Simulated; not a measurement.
## Al_i (8-fold void) (+1) in a 80-atom cell of Al2O3 (R-3c)

Wanted: the geometry of Al_i (8-fold void) at charge +1 in Al2O3 (R-3c), and the states that it brings. We take a cell of 80 host atoms with 1 Al put in.

Main program and level: unnamed code; plane-wave PAW DFT, PBEsol; relaxation and single points of a defect supercell at fixed charge in a uniform background.

## 1. Set-up

The cell holds 81 atoms: 33 Al and 48 O. Cell: a = 10.278 Å, b = 10.278 Å, c = 10.278 Å, α = 55.3°, β = 55.3°, γ = 55.3°. It derives from Al2O3 (space group R-3c). Nearest the centre at fractional (0.495, 0.496, 0.009): Al81 at 0.00 Å, Al63 at 1.93 Å, Al12 at 1.93 Å, O47 at 1.93 Å, O10 at 1.93 Å, O59 at 1.98 Å, O28 at 1.98 Å, O75 at 2.04 Å. The cell carries charge +1.

Structure file:

```xyz
81
Lattice="4.7733 2.7559 8.6752 -4.7733 2.7559 8.6752 0.0000 -5.5117 8.6752" Properties=species:S:1:pos:R:3 pbc="T T T"
Al    0.0000    0.0000    8.4317
Al    0.0000    0.0000   11.0876
Al    0.0000    0.0000    1.9253
Al    0.0000    0.0000    4.5811
O     0.9268   -1.3779    5.4220
O     1.6567    0.1137    7.5908
O    -1.6567   -0.1137    5.4220
O     0.7299    1.4916    5.4220
O    -0.7299   -1.4916    7.5908
O    -0.9268    1.3779    7.5908
Al    0.0000   -2.7559   12.7694
Al    0.0000   -2.7559   15.4252
Al    0.0000   -2.7559    6.2629
Al    0.0000   -2.7559    8.9188
O     0.9268   -4.1338    9.7597
O     1.6567   -2.6422   11.9285
O    -1.6567   -2.8696    9.7597
O     0.7299   -1.2642    9.7597
O    -0.7299   -4.2475   11.9285
O    -0.9268   -1.3779   11.9285
Al   -2.3867    1.3779   12.7694
Al   -2.3867    1.3779   15.4252
Al   -2.3867    1.3779    6.2629
Al   -2.3867    1.3779    8.9188
O    -1.4598    0.0000    9.7597
O    -0.7299    1.4916   11.9285
O    -4.0434    1.2642    9.7597
O    -1.6567    2.8696    9.7597
O    -3.1166   -0.1137   11.9285
O    -3.3135    2.7559   11.9285
Al   -2.3867   -1.3779   17.1070
Al   -2.3867   -1.3779   19.7628
Al   -2.3867   -1.3779   10.6005
Al   -2.3867   -1.3779   13.2564
O    -1.4598   -2.7559   14.0973
O    -0.7299   -1.2642   16.2661
O    -4.0434   -1.4916   14.0973
O    -1.6567    0.1137   14.0973
O    -3.1166   -2.8696   16.2661
O    -3.3135    0.0000   16.2661
Al    2.3867    1.3779   12.7694
Al    2.3867    1.3779   15.4252
Al    2.3867    1.3779    6.2629
Al    2.3867    1.3779    8.9188
O     3.3135    0.0000    9.7597
O     4.0434    1.4916   11.9285
O     0.7299    1.2642    9.7597
O     3.1166    2.8696    9.7597
O     1.6567   -0.1137   11.9285
O     1.4598    2.7559   11.9285
Al    2.3867   -1.3779   17.1070
Al    2.3867   -1.3779   19.7628
Al    2.3867   -1.3779   10.6005
Al    2.3867   -1.3779   13.2564
O     3.3135   -2.7559   14.0973
O     4.0434   -1.2642   16.2661
O     0.7299   -1.4916   14.0973
O     3.1166    0.1137   14.0973
O     1.6567   -2.8696   16.2661
O     1.4598    0.0000   16.2661
Al    0.0000    2.7559   17.1070
Al    0.0000    2.7559   19.7628
Al    0.0000    2.7559   10.6005
Al    0.0000    2.7559   13.2564
O     0.9268    1.3779   14.0973
O     1.6567    2.8696   16.2661
O    -1.6567    2.6422   14.0973
O     0.7299    4.2475   14.0973
O    -0.7299    1.2642   16.2661
O    -0.9268    4.1338   16.2661
Al    0.0000    0.0000   21.4446
Al    0.0000    0.0000   24.1004
Al    0.0000    0.0000   14.9382
Al    0.0000    0.0000   17.5940
O     0.9268   -1.3779   18.4349
O     1.6567    0.1137   20.6037
O    -1.6567   -0.1137   18.4349
O     0.7299    1.4916   18.4349
O    -0.7299   -1.4916   20.6037
O    -0.9268    1.3779   20.6037
Al   -0.0052    2.6795    8.6753
```

Screening for the image-charge correction: ε∞ = (3.29, 3.29, 3.26), ε0 = (9.66, 9.66, 11.75), from a response run on this crystal (DFPT, PBEsol) at that run's own cell.

The cell's shortest repeat is 9.5 Å.

## 2. Relaxation, PBEsol

Each atom starts 0.05 Å or so off its site in a random direction. Forces are taken at one point at (¼, ¼, ¼). The cell holds 1 electron fewer than the neutral one, with a uniform background that keeps it neutral on the whole.

File qp1.relax/input.yaml:

```yaml
crystal:
  lattice:
    - [2.38665266, 1.37793456, 4.33762254]
    - [-2.38665266, 1.37793456, 4.33762254]
    - [0.0, -2.75586912, 4.33762254]
  atoms:
    - { symbol: Al, position: [0.6479532, 0.6479532, 0.6479532] }
    - { symbol: Al, position: [0.8520468, 0.8520468, 0.8520468] }
    - { symbol: Al, position: [0.1479532, 0.1479532, 0.1479532] }
    - { symbol: Al, position: [0.3520468, 0.3520468, 0.3520468] }
    - { symbol: O, position: [0.44416831, 0.05583169, 0.75] }
    - { symbol: O, position: [0.94416831, 0.25, 0.55583169] }
    - { symbol: O, position: [0.05583169, 0.75, 0.44416831] }
    - { symbol: O, position: [0.75, 0.44416831, 0.05583169] }
    - { symbol: O, position: [0.25, 0.55583169, 0.94416831] }
    - { symbol: O, position: [0.55583169, 0.94416831, 0.25] }
  supercell: [2, 2, 2]
  defects:
    - { interstitial: { symbol: Al, position: [0.494839, 0.495925, 0.009237] } }
total_charge: 1
basis:
  ecutwfc: 420
  xc_grid: 2
hamiltonian:
  xc: pbesol
  pseudopotentials: { kind: paw, paw: { folder: soft_1 }, xc_functional: pbe }
kpoints:
  mp_grid: { grid: [1, 1, 1], shift: [0.25, 0.25, 0.25] }
scf:
  occupations: { method: fixed }
  max_iter: 100
output:
  forces: true
  charged_corrections: { epsilon: [3.29, 3.29, 3.26], static_epsilon: [9.66, 9.66, 11.75] }
relax:
  f_tol: 0.02
  max_steps: 80
  random_displacement: { amplitude: 0.05, seed: 5294 }
checkpoint:
  write: "../qp1.relax.run"
  compress: false
  write_wavefunctions: true
  write_every: 100000
```

Run with:

```
$ dft run input.yaml --threads 4 --pin off --max-ram 7536MiB --backend cpu --events-out ev --progress --plain --runs-dir out
```

Numbers of over 12 decimals in the logs are rounded to 6 here.

The program printed:

```text
[... repeated set-up lines and file paths are left out, and long positions are rounded to six places ...]
Engine: dft, aarch64-unknown-linux-gnu
Pseudopotentials: kind: paw
Pseudopotential: Al, paw, valence charge 3, recommended cutoff 420 eV (normal), soft_1/Al.paw
Pseudopotential: O, paw, valence charge 6, recommended cutoff 420 eV (normal), soft_1/O.paw
Functional definition: PBEsol
  exchange = pbesol_x
  correlation = pbesol_c
Crystal: 81 atoms, lattice volume = 684.717 Å³
Basis set: ecut = 420 eV, 13355 PW (Γ), exchange–correlation on 144×144×144 points (8 copies of the dense FFT grid, shifted against one another)
Bands: 274, of which v1, the nominal top of the filled ones, is band 193 counted from 1 (192 counted from 0)
Symmetry: 1 space group operations
k-points: 1
Non-local potential: Al, projectors of the file, l = 0: 2, l = 1: 2, l = 2: 1
Non-local potential: O, projectors of the file, l = 0: 2, l = 1: 2, l = 2: 1
PAW form: soft (Blöchl's): semilocal exchange-correlation on the pseudo side does not see the compensation charge
PAW frozen core: Al, regenerated for the run's functional, and the local potential with it (the file was generated under x = pbe(κ = 0.804, μ = 0.219515), c = pbe(β = 0.066725))
PAW frozen core: O, regenerated for the run's functional, and the local potential with it (the file was generated under x = pbe(κ = 0.804, μ = 0.219515), c = pbe(β = 0.066725))
PAW one-centre angular grid: Al, 110 points (default); XC on 64 Gauss nodes
PAW one-centre angular grid: O, 110 points (default); XC on 64 Gauss nodes
Initial density: superposition of atomic densities (chi_scale 0.1, normalization cell, long waves kept (reshape's long-wave potential 0.25 eV rms))
Initial wavefunctions: pseudopotential atomic-orbital guess
Functional: x = pbesol(κ = 0.804, μ = 0.123457), c = pbesol(β = 0.046)
SCF iter   1: F=—  HF=-44379.744774 eV  |F-HF|=—  |Δ(HF+E_count)|=         —  Δρ=1.23e-1  dr2=9.90e1  ethr=3.10e-3  ⟨swp⟩=5.0  Hψ=846  notcnv=0  defer=79
preconditioner: auto → Resta (q_TF=auto, 2.480 Å⁻¹)  ε∞=3.3  [insulator: Δε(μ)=1.480 eV  Ē_g=18.272 eV  n_scr=174 (ndim 8)  ℏωp=27.9 eV  f_vac=0.000  ε∞_Penn≈3.3]
SCF iter   2: F=—  HF=-44352.826354 eV  |F-HF|=—  |Δ(HF+E_count)|=    2.69e1  Δρ=4.28e-2  dr2=7.37e0  ethr=3.10e-3  ⟨swp⟩=3.0  Hψ=482  notcnv=0  defer=79
SCF iter   3: F=—  HF=-44351.281603 eV  |F-HF|=—  |Δ(HF+E_count)|=    1.54e0  Δρ=2.26e-2  dr2=2.52e0  ethr=1.91e-3  ⟨swp⟩=3.0  Hψ=203  notcnv=0  defer=79
SCF iter   4: F=—  HF=-44351.223304 eV  |F-HF|=—  |Δ(HF+E_count)|=   5.83e-2  Δρ=1.68e-2  dr2=2.77e0  ethr=6.52e-4  ⟨swp⟩=3.0  Hψ=431  notcnv=0  defer=79
SCF iter   5: F=—  HF=-44350.851049 eV  |F-HF|=—  |Δ(HF+E_count)|=   3.72e-1  Δρ=1.99e-3  dr2=3.20e-2  ethr=6.52e-4  ⟨swp⟩=3.0  Hψ=490  notcnv=0  defer=79
SCF iter   6: F=—  HF=-44350.858355 eV  |F-HF|=—  |Δ(HF+E_count)|=   7.31e-3  Δρ=1.31e-3  dr2=2.06e-2  ethr=8.30e-6  ⟨swp⟩=4.0  Hψ=398  notcnv=0  defer=79
SCF iter   7: F=—  HF=-44350.853952 eV  |F-HF|=—  |Δ(HF+E_count)|=   4.40e-3  Δρ=4.14e-4  dr2=2.11e-3  ethr=5.35e-6  ⟨swp⟩=3.0  Hψ=286  notcnv=0  defer=79
SCF iter   8: F=—  HF=-44350.854367 eV  |F-HF|=—  |Δ(HF+E_count)|=   4.15e-4  Δρ=1.97e-4  dr2=2.40e-4  ethr=5.46e-7  ⟨swp⟩=2.0  Hψ=391  notcnv=0  defer=79
SCF iter   9: F=—  HF=-44350.854354 eV  |F-HF|=—  |Δ(HF+E_count)|=   1.37e-5  Δρ=5.74e-5  dr2=3.14e-5  ethr=6.22e-8  ⟨swp⟩=2.0  Hψ=389  notcnv=0  defer=79
SCF iter  10: F=-44350.854350 eV  HF=-44350.854351 eV  |F-HF|=5.69e-7  |Δ(HF+E_count)|=   2.64e-6  Δρ=1.91e-5  dr2=2.14e-6  ethr=2.59e-9  ⟨swp⟩=5.0  Hψ=810  notcnv=0
SCF 1 converged in 10 iterations: F = -44350.854350 eV  dr2 = 2.14e-6
  greatest PAW one-centre occupation: 0.872 electrons in one spin orbital (limit 2), on the O atom at site 9 (counted from 0), in its partial waves of l = 0
relax step   1: F+E_penalty+E_count = -44350.85435031 eV  Δ(F+E_penalty+E_count) = +0.000e0 eV  max|allowed force component| = 1.435e1 eV/Å  Δτ_max = 0.0000 Å  (10 SCF iters, dr2 threshold 1.00e-5 eV, accepted)
[... the SCF cycles and remarks between the steps are left out from here to the last step ...]
relax step   2: F+E_penalty+E_count = -44355.51127087 eV  Δ(F+E_penalty+E_count) = -4.657e0 eV  max|allowed force component| = 6.472e0 eV/Å  Δτ_max = 0.1685 Å  (6 SCF iters, dr2 threshold 1.00e-4 eV, accepted)
relax step   3: F+E_penalty+E_count = -44357.97685978 eV  Δ(F+E_penalty+E_count) = -2.466e0 eV  max|allowed force component| = 1.407e0 eV/Å  Δτ_max = 0.2000 Å  (6 SCF iters, dr2 threshold 1.00e-4 eV, accepted)
relax step   4: F+E_penalty+E_count = -44358.31083255 eV  Δ(F+E_penalty+E_count) = -3.340e-1 eV  max|allowed force component| = 3.967e-1 eV/Å  Δτ_max = 0.2000 Å  (6 SCF iters, dr2 threshold 1.00e-4 eV, accepted)
relax step   5: F+E_penalty+E_count = -44358.39010256 eV  Δ(F+E_penalty+E_count) = -7.927e-2 eV  max|allowed force component| = 7.378e-2 eV/Å  Δτ_max = 0.0471 Å  (5 SCF iters, dr2 threshold 9.84e-6 eV, accepted)
relax step   6: F+E_penalty+E_count = -44358.39265474 eV  Δ(F+E_penalty+E_count) = -2.552e-3 eV  max|allowed force component| = 2.625e-2 eV/Å  Δτ_max = 0.0081 Å  (6 SCF iters, accepted)
SCF iter   1: F=—  HF=-44358.392654 eV  |F-HF|=—  |Δ(HF+E_count)|=         —  Δρ=1.93e-4  dr2=2.70e-4  ethr=6.23e-7  ⟨swp⟩=4.0  Hψ=533  notcnv=0  defer=79
SCF iter   2: F=—  HF=-44358.392582 eV  |F-HF|=—  |Δ(HF+E_count)|=   7.15e-5  Δρ=9.85e-5  dr2=6.65e-5  ethr=6.99e-8  ⟨swp⟩=3.0  Hψ=419  notcnv=0  defer=75
SCF iter   3: F=—  HF=-44358.393025 eV  |F-HF|=—  |Δ(HF+E_count)|=   4.43e-4  Δρ=3.28e-5  dr2=5.19e-6  ethr=1.72e-8  ⟨swp⟩=2.0  Hψ=379  notcnv=0  defer=75
SCF iter   4: F=—  HF=-44358.393024 eV  |F-HF|=—  |Δ(HF+E_count)|=   1.20e-6  Δρ=8.60e-6  dr2=2.90e-7  ethr=1.35e-9  ⟨swp⟩=2.0  Hψ=392  notcnv=0  defer=75
SCF iter   5: F=-44358.393024 eV  HF=-44358.393024 eV  |F-HF|=2.51e-9  |Δ(HF+E_count)|=   3.15e-8  Δρ=1.30e-6  dr2=9.19e-9  ethr=2.59e-11  ⟨swp⟩=4.0  Hψ=692  notcnv=0
SCF 7 converged in 5 iterations: F = -44358.393024 eV  dr2 = 9.19e-9
relax step   7: F+E_penalty+E_count = -44358.39302389 eV  Δ(F+E_penalty+E_count) = -3.691e-4 eV  max|allowed force component| = 3.451e-3 eV/Å  Δτ_max = 0.0029 Å  (5 SCF iters, accepted)
NSCF: frozen V_eff on 1 k-points
the band table was solved once a step of the walk had ended and its energy, with any forces and stress, was formed, with the checks that follow a solve (1416 applications of the Hamiltonian). They found nothing against the state; [...]
SCF converged after 5 iterations
Free energy (F): -44358.393024 eV
Harris-Foulkes:  -44358.393024 eV  (|F-HF|=2.51e-9)
Internal energy: -44358.393024 eV  (E = F + TS)
E sigma→0 (E₀):  -44358.393024 eV
Fermi energy:    13.866948 eV
--- Per-component energies (eV) ---
  E_band       = 531.857920
  E_kinetic    = 9137.326675
  E_local      = -15645.999904  (includes V_loc(G=0)·N_el)
  E_nonlocal   = 2839.425809
  E_hartree    = 5940.303923
  E_xc         = -4722.832388
  E_vxc        = -5450.506914  (∫ρ·V_xc dr)
  E_paw        = -22635.412698  (= ΣΔE_a)
  E_vpaw       = -2229.030719  (= ΣTr[D̂ρ^β])
  E_aug_tail   = 0.037864  (compensation charges beyond the density's cutoff)
  E_ewald      = -19273.567713
  E_core_change = 2.325409  (= ΣΔE_core)
  E_smearing   = -0.000000  (= −TS)
  E_closure    = 0.000000  (closes the sum)
  E_deformation_potential = 18.922253  (in the stress; not in F)
  Σ components = -44358.393024   (vs F -44358.393024, Δ=0.00e0)
--- Forces (eV/Å), atoms counted from 1 ---
  atom   1  Al    -0.00189204     0.00186652    -0.00292199
  atom   2  Al     0.00066097    -0.00067287     0.00111324
  [... 7 atoms left out ...]
  atom  10  O      0.00009309    -0.00192505     0.00080969
  [... 1 atom left out ...]
  atom  12  Al     0.00150190    -0.00041310     0.00345070
  [... 15 atoms left out ...]
  atom  28  O     -0.00024263    -0.00112223     0.00089905
  [... 7 atoms left out ...]
  atom  36  O     -0.00211857    -0.00093798    -0.00039081
  [... 10 atoms left out ...]
  atom  47  O      0.00296857     0.00025221     0.00015569
  [... 11 atoms left out ...]
  atom  59  O     -0.00021793     0.00143750    -0.00109207
  [... 3 atoms left out ...]
  atom  63  Al    -0.00058578     0.00059038    -0.00315027
  [... 11 atoms left out ...]
  atom  75  O     -0.00060732     0.00244725     0.00036157
  [... 5 atoms left out ...]
  atom  81  Al    -0.00088264     0.00033252     0.00053300
  max |Σ_I F_I| component: 5.66e-6 eV/Å
--- Charged-cell corrections in eV (Makov–Payne, q = +1.000 e, ε = [9.660, 9.660, 11.750]) ---
  F (periodic)     = -44358.393024  (uncorrected; the corrections below are reported, never added to it)
  E_corr1          = +0.228800  (monopole, q²α_M/2ε̄L, of the cell on which ε is isotropic)
  F Makov-Payne    = -44358.164224  (F + E_corr1; no measured alignment; for a localised charge, not one spread in a band: unchecked)
  no potential alignment in this run, which stands beside a crystal: run the host's input off dft write-host-input, and read the two finished runs by dft place-levels (neither reads a slab, a wire or a sheet, whose cell leaves a vacuum)
--- Band table (eV) ---
  k-point 0: bands = ["-11.6005", "-11.0110", "-10.6481", "-10.4801", [... 266 left out ...] "20.7248", "20.7249", "20.7696", "20.8272"]
--- Relaxed structure (7 steps of the walk, 7 accepted, 0 SCFs on fresh bases) ---
  F+E_penalty+E_count = -44358.39302389 eV   max|allowed force component| = 3.451e-3 eV/Å
  atoms:
    - { symbol: Al, position: [0.318249, 0.317354, 0.332493] }
    - { symbol: Al, position: [0.424528, 0.426585, 0.428219] }
    [... 7 atoms left out ...]
    - { symbol: O, position: [0.295072, 0.463972, 0.115931] }
    [... 1 atom left out ...]
    - { symbol: Al, position: [0.410544, 0.410299, 0.910665] }
    [... 15 atoms left out ...]
    - { symbol: O, position: [0.383955, 0.704455, 0.035631] }
    [... 7 atoms left out ...]
    - { symbol: O, position: [0.464279, 0.615556, 0.795158] }
    [... 10 atoms left out ...]
    - { symbol: O, position: [0.535522, 0.383680, 0.204850] }
    [... 11 atoms left out ...]
    - { symbol: O, position: [0.615858, 0.294763, 0.964379] }
    [... 3 atoms left out ...]
    - { symbol: Al, position: [0.589247, 0.588945, 0.089342] }
    [... 11 atoms left out ...]
    - { symbol: O, position: [0.704734, 0.535242, 0.884076] }
    [... 5 atoms left out ...]
    - { symbol: Al, position: [0.499905, 0.499602, 9.19217124534244e-6] }
```

Elapsed: 58 s, on 4 threads of Arm Neoverse V1, shared host; peak memory 1.3 GiB.

Step by step:

```csv
step,energy less that of the first step (eV),largest force component (eV/Å)
1,0.0000,14.3503
2,-4.6569,6.4721
3,-7.1225,1.4074
4,-7.4565,0.3967
5,-7.5358,0.0738
6,-7.5383,0.0262
7,-7.5387,0.0035
```

The atoms that moved most (Å, from the sites as typed, ahead of the random displacement, the mean shift of all atoms taken out):

```csv
atom,dx,dy,dz,length
Al12,0.000,-0.001,-0.400,0.400
Al63,0.000,-0.001,0.400,0.400
Al64,0.000,-0.001,0.209,0.209
Al11,0.000,-0.001,-0.209,0.209
O36,0.006,-0.142,0.004,0.142
O75,-0.119,-0.077,-0.004,0.142
O28,0.125,-0.066,-0.004,0.142
O10,0.119,0.075,0.004,0.141
```

The largest force component ends at 0.0035 eV/Å, within the tolerance of 0.02 eV/Å. The energy fell by 7.54 eV, counted from the randomly displaced start.

Neighbours of Al81 at the end:

```
atom  distance (Å)
 O75         1.875
 O10         1.875
 O47         1.875
 O59         1.875
 O28         1.875
 O36         1.875
Al12         2.325
Al63         2.325
```

(Part 1 of 2 ends here.)

[Logs are printed without paths, hosts, clocks, repeated set-up lines and the standing remarks that a program may print on its own settings, such as how far it seeks lower states.]

[Hosts, paths, dates, database ids (printed as entryN), source tags and the programs' standing remarks are cut or masked in the printed files.]

[A defect's name tells the site on which it was built; relaxed atoms can leave that site.]

[For some hosts the program warned that the k-mesh of the response run may be too coarse for force constants and the static dielectric constant; such warnings are not shown here.]
